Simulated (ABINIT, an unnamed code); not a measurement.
**A GW chain in ABINIT: KIO3 (R3)**

Wanted: ground state, empty states, screening and self-energy for KIO3 (R3).

Main program and level: ABINIT 10.8.3; PBEsol and many-body steps on it, plane waves.

## (1) The starting structure

It takes space group R3 (No. 146, trigonal). Conventional cell: a = 6.310 Å, b = 6.310 Å, c = 8.037 Å, α = 90.00°, β = 90.00°, γ = 120.00°. K has 12 O at 2.99 to 3.54 Å nearest. I has 3 O at 1.84 Å nearest. O has 2 I at 1.84 to 2.72 Å and 4 K at 2.99 to 3.54 Å nearest. Farther neighbours and most contacts between anions are not listed.

The cell and positions are those that the Materials Project relaxed with its own functionals (PBE, PBE+U or r2SCAN), kept fixed. Spin-orbit coupling is left out unless a step names it.

## (2) Ground state

This step: ABINIT 10.8.3; DFT, PBEsol, plane waves, norm-conserving pseudopotentials.

The ground-state density comes first.

File run.abi:

```
acell 3*1.0 Angstrom
rprim 
  3.155098949409 1.821597227778 2.678999402088
  -3.155098949409 1.821597227778 2.678999402088
  0.000000000000 -3.643194455506 2.678999402123
ntypat 3
znucl 19 53 8
natom 5
typat 1 2 3 3 3
xred 
  0.505789000000 0.505789000000 0.505789000000
  0.004742000000 0.004742000000 0.004742000000
  0.599984000000 0.035378000000 0.057337000000
  0.035378000000 0.057337000000 0.599984000000
  0.057337000000 0.599984000000 0.035378000000
pp_dirpath "pseudos"
pseudos "K.upf, I.upf, O.upf"
ecut 36
ngkpt 4 4 4
nshiftk 1
shiftk 0 0 0
kptopt 1
chksymbreak 0
nband 23
occopt 1
tolvrs 1e-10
nstep 60
prtwf 0
optforces 0
optstress 0
indata_prefix "in"
outdata_prefix "out"
tmpdata_prefix "tmp"
```

The run is started by

```
$ OMP_NUM_THREADS=1 mpirun -n 4 abinit run.abi > log
```

Numbers of over 12 decimals in the logs are rounded to 6 here.

Log:

```text
.Version 10.8.3 of ABINIT. v10.8.2 released Aug 2026.

 Symmetries : space group R3 (#146); Bravais hR (rhombohedral)
================================================================================
 Values of the parameters that define the memory need of the present run
     intxc =       0    ionmov =       0      iscf =       7    lmnmax =       6
     lnmax =       6     mgfft =      48  mpssoang =       3    mqgrid =    3001
     natom =       5  nloc_mem =       1    nspden =       1   nspinor =       1
    nsppol =       1      nsym =       3    n1xccc =    2501    ntypat =       3
    occopt =       1   xclevel =       2
-    mband =          23        mffmem =           1         mkmem =           4
       mpw =        6464          nfft =      110592          nkpt =          14
================================================================================
  Rough estimation (10% accuracy) of disk space for files :
================================================================================

--------------------------------------------------------------------------------
------------- Echo of variables that govern the present computation ------------
--------------------------------------------------------------------------------
 -outvars: echo values of preprocessed input variables --------
            acell      1.8897261259E+00  1.8897261259E+00  1.8897261259E+00 Bohr

      chksymbreak           0
             ecut      3.60000000E+01 Hartree
-          fftalg         312

              ixc     -116133
              kpt      0.00000000E+00  0.00000000E+00  0.00000000E+00
                       2.50000000E-01  0.00000000E+00  0.00000000E+00
                       5.00000000E-01  0.00000000E+00  0.00000000E+00
                       2.50000000E-01  2.50000000E-01  0.00000000E+00
                       5.00000000E-01  2.50000000E-01  0.00000000E+00
                      -2.50000000E-01  2.50000000E-01  0.00000000E+00
                       2.50000000E-01  5.00000000E-01  0.00000000E+00
                       5.00000000E-01  5.00000000E-01  0.00000000E+00
                       2.50000000E-01  2.50000000E-01  2.50000000E-01
                       5.00000000E-01  2.50000000E-01  2.50000000E-01
                      -2.50000000E-01  2.50000000E-01  2.50000000E-01
[...]
kptrlatt        4    0    0      0    4    0      0    0    4
          kptrlen      3.41825527E+01
P           mkmem           4
            natom           5
            nband          23
            ngfft          48      48      48
             nkpt          14
            nstep          60
             nsym           3
           ntypat           3
              occ      2.000000  2.000000  2.000000  2.000000  2.000000  2.000000
                       2.000000  2.000000  2.000000  2.000000  2.000000  2.000000
                       2.000000  2.000000  2.000000  2.000000  2.000000  0.000000
                       0.000000  0.000000  0.000000  0.000000  0.000000
        optforces           0
        optstress           0
            prtwf           0
            rprim      3.1550989494E+00  1.8215972278E+00  2.6789994021E+00
[...]
spgroup         146

           tolvrs      1.00000000E-10

             xred      5.0578900000E-01  5.0578900000E-01  5.0578900000E-01
[...]
znucl       19.00000   53.00000    8.00000

================================================================================

 chkinp: Checking input parameters for consistency.

================================================================================
== DATASET  1 ==================================================================
-   mpi_nproc: 4, omp_nthreads: 1 (-1 if OMP is not activated)

--- !DatasetInfo
iteration_state: {dtset: 1, }
dimensions: {natom: 5, nkpt: 14, mband: 23, nsppol: 1, nspinor: 1, nspden: 1, mpw: 6464, }
cutoff_energies: {ecut:  36.0, pawecutdg:  -1.0, }
electrons: {nelect:   3.40000000E+01, charge:   0.00000000E+00, occopt:   1.00000000E+00, tsmear:   1.00000000E-02, }

 Real(R)+Recip(G) space primitive vectors, cartesian coordinates (Bohr,Bohr^-1):
 R(1)=  5.9622729  3.4423199  5.0625752  G(1)=  0.0838606  0.0484170  0.0658426
 R(2)= -5.9622729  3.4423199  5.0625752  G(2)= -0.0838606  0.0484170  0.0658426
 R(3)=  0.0000000 -6.8846397  5.0625752  G(3)=  0.0000000 -0.0968339  0.0658426
 Unit cell volume ucvol=  6.2342729E+02 bohr^3
 Angles (23,13,12)=  8.84851769E+01  8.84851769E+01  8.84851769E+01 degrees

 getcut: wavevector=  0.0000  0.0000  0.0000  ngfft=  48  48  48
         ecut(hartree)=     36.000   => boxcut(ratio)=   2.08007

--- Pseudopotential description ------------------------------------------------
- K Generated using ONCVPSP code by D. R. Hamann
- 19.00000   9.00000  180301                  znucl, zion, pspdat
12 -116133 2 -1 2250                          pspcod,pspxc,lmax,lloc,mmax
     nproj     2     2     2
  pspatm : epsatm=    8.32504554
         --- l  ekb(1:nproj) -->
[...]
pspatm: atomic psp has been read  and splines computed

- I Generated using ONCVPSP code by D. R. Hamann
- 53.00000   7.00000  180301                  znucl, zion, pspdat
12 -116133 2 -1 1182                          pspcod,pspxc,lmax,lloc,mmax
     nproj     2     2     2
  pspatm : epsatm=   18.14238455
         --- l  ekb(1:nproj) -->
[...]
pspatm: atomic psp has been read  and splines computed

- O Generated using ONCVPSP code by D. R. Hamann
-  8.00000   6.00000  180301                  znucl, zion, pspdat
12 -116133 2 -1 936                           pspcod,pspxc,lmax,lloc,mmax
     nproj     2     2     1
  pspatm : epsatm=    6.22910120
         --- l  ekb(1:nproj) -->
[...]
2   -1.335834
 pspatm: atomic psp has been read  and splines computed

   1.53526095E+03                                ecore*ucvol(ha*bohr**3)
--------------------------------------------------------------------------------

_setup2: Arith. and geom. avg. npw (full set) are    6431.734    6431.718

================================================================================

--- !BeginCycle
iteration_state: {dtset: 1, }
solver: {iscf: 7, nstep: 60, nline: 4, wfoptalg: 0, }
tolerances: {tolvrs: 1.00E-10, }

     iter   Etot(hartree)      deltaE(h)  residm     vres2
 ETOT  1  -91.760865643986    -9.176E+01 1.068E-01 1.610E+03
 ETOT  2  -91.594489634455     1.664E-01 1.121E-02 1.933E+03
 ETOT  3  -92.307006322675    -7.125E-01 1.682E-02 4.042E+01
 ETOT  4  -92.320970714200    -1.396E-02 3.641E-03 4.847E-01
 ETOT  5  -92.321016891808    -4.618E-05 1.785E-03 3.309E-02
 ETOT  6  -92.321019015017    -2.123E-06 1.770E-03 8.950E-03
 ETOT  7  -92.321020173390    -1.158E-06 1.126E-03 5.053E-04
 ETOT  8  -92.321020234082    -6.069E-08 9.731E-04 2.190E-05
 ETOT  9  -92.321020235281    -1.199E-09 5.153E-04 1.141E-06
 ETOT 10  -92.321020235438    -1.572E-10 4.177E-04 8.158E-08
 ETOT 11  -92.321020235442    -3.041E-12 1.991E-04 4.204E-09
 ETOT 12  -92.321020235442    -7.674E-13 2.468E-04 2.747E-10
 ETOT 13  -92.321020235441     1.037E-12 1.331E-04 2.035E-11

 At SCF step   13       vres2   =  2.03E-11 < tolvrs=  1.00E-10 =>converged.

--- !ResultsGS
iteration_state: {dtset: 1, }
comment   : Summary of ground state results
lattice_vectors:
- [  5.9622729,   3.4423199,   5.0625752, ]
- [ -5.9622729,   3.4423199,   5.0625752, ]
- [  0.0000000,  -6.8846397,   5.0625752, ]
lattice_lengths: [   8.54564,    8.54564,    8.54564, ]
lattice_angles: [ 88.485,  88.485,  88.485, ] # degrees, (23, 13, 12)
lattice_volume:   6.2342729E+02
convergence: {deltae:  1.037E-12, res2:  2.035E-11, residm:  1.331E-04, diffor:  0.000E+00, }
etotal    :  -9.23210202E+01
entropy   :   0.00000000E+00
fermie    :   7.03256829E-02
cartesian_stress_tensor: null
pressure_GPa: null
xred      :
- [  5.0579E-01,   5.0579E-01,   5.0579E-01,  K]
- [  4.7420E-03,   4.7420E-03,   4.7420E-03,  I]
- [  5.9998E-01,   3.5378E-02,   5.7337E-02,  O]
- [  3.5378E-02,   5.7337E-02,   5.9998E-01,  O]
- [  5.7337E-02,   5.9998E-01,   3.5378E-02,  O]
cartesian_forces: null
force_length_stats: {min: null, max: null, mean: null, }

 Integrated electronic density in atomic spheres:
 ------------------------------------------------
 Atom  Sphere_radius  Integrated_density
[...]
================================================================================

 ----iterations are completed or convergence reached----

 Mean square residual over all n,k,spin=   98.849E-08; max=  13.309E-05
 reduced coordinates (array xred) for    5 atoms
       0.505789000000      0.505789000000      0.505789000000
       0.004742000000      0.004742000000      0.004742000000
       0.599984000000      0.035378000000      0.057337000000
       0.035378000000      0.057337000000      0.599984000000
       0.057337000000      0.599984000000      0.035378000000
 rms dE/dt=  0.0000E+00; max dE/dt=  0.0000E+00; dE/dt below (all hartree)
    1       0.000000000000      0.000000000000      0.000000000000
    2       0.000000000000      0.000000000000      0.000000000000
    3       0.000000000000      0.000000000000      0.000000000000
    4       0.000000000000      0.000000000000      0.000000000000
    5       0.000000000000      0.000000000000      0.000000000000

 cartesian coordinates (angstrom) at end:
    1      0.000000     2.529e-11     4.065025
    2     -0.000000     2.4e-13     0.038111
    3      1.781388     0.948484     1.855740
    4     -0.069283    -2.016969     1.855740
    5     -1.712105     1.068485     1.855740
 length scales=  1.889726125908  1.889726125908  1.889726125908 bohr
              =  1.000000000000  1.000000000000  1.000000000000 angstroms
 prteigrs : about to open file out_EIG
 Fermi (or HOMO) energy (hartree) =   0.07033   Average Vxc (hartree)=  -0.33484
 Eigenvalues (hartree) for nkpt=  14  k points:
 kpt#   1, nband= 23, wtk=  0.01563, kpt=  0.0000  0.0000  0.0000 (reduced coord)
  -0.95836   -0.66457   -0.55324   -0.55324   -0.35395   -0.35329   -0.35329   -0.28117
  -0.15651   -0.15651   -0.14885    0.01236    0.01236    0.02216    0.02252    0.02252
   0.03197    0.25146    0.30771    0.30771    0.32727    0.34716    0.34716
 prteigrs : prtvol=0 or 1, do not print more k-points.

--- !EnergyTerms
iteration_state     : {dtset: 1, }
comment             : Components of total free energy in Hartree
kinetic             :  4.61900577187513E+01
hartree             :  2.34748995036793E+01
xc                  : -2.26186048866773E+01
Ewald energy        : -6.29363404063826E+01
psp_core            :  2.46261427473818E+00
local_psp           : -7.75928578422375E+01
non_local_psp       : -1.30078859731263E+00
total_energy        : -9.23210202354412E+01
total_energy_eV     : -2.51218294024962E+03
band_energy         : -8.71729451903840E+00

== END DATASET(S) ==============================================================
================================================================================

 -outvars: echo values of variables after computation  --------
           etotal     -9.2321020235E+01
            nband          23
             nkpt          14
          spgroup         146
 [... the other variables as echoed above ...]

 Calculation completed.
```

The job ended after 53 s (4 MPI ranks of Intel Xeon Platinum 8259CL at 2.50GHz (Skylake/Cascade Lake), shared host; peak memory 0.39 GiB; 3.5 min of CPU time).

Numbers from this step:

* total energy: -2512.1829 eV
* gap: 2.457 eV
* k of the valence top: 0.5, 0.5, 0.5
* k of the conduction bottom: 0.5, 0.5, 0.5
* least direct gap: 2.457 eV

The gap is direct, at (0.500, 0.500, 0.500).

(Part 1 of 3 ends here.)

[Paths, hosts, dates, memory and timing lines, banners, echoed tables and standing remarks are left out of the program output.]

[Logs are printed without paths, hosts, clocks, repeated set-up lines and the standing remarks that a program may print on its own settings, such as how far it seeks lower states.]

[Runs of the session that timed out or met a known fault of the program may be left out.]

[Hosts, paths, dates, database ids (printed as entryN), source tags and the programs' standing remarks are cut or masked in the printed files.]

[G0W0 gaps are taken among the corrected bands and points alone; a level outside them can change the order at an edge.]

[Where the unnamed code stands beside ABINIT at settings called matched, ABINIT's density can come from a denser mesh and the files from another edition; pairs whose starting gaps differed by over 0.03 eV were left out, so agreement reads better than it is.]
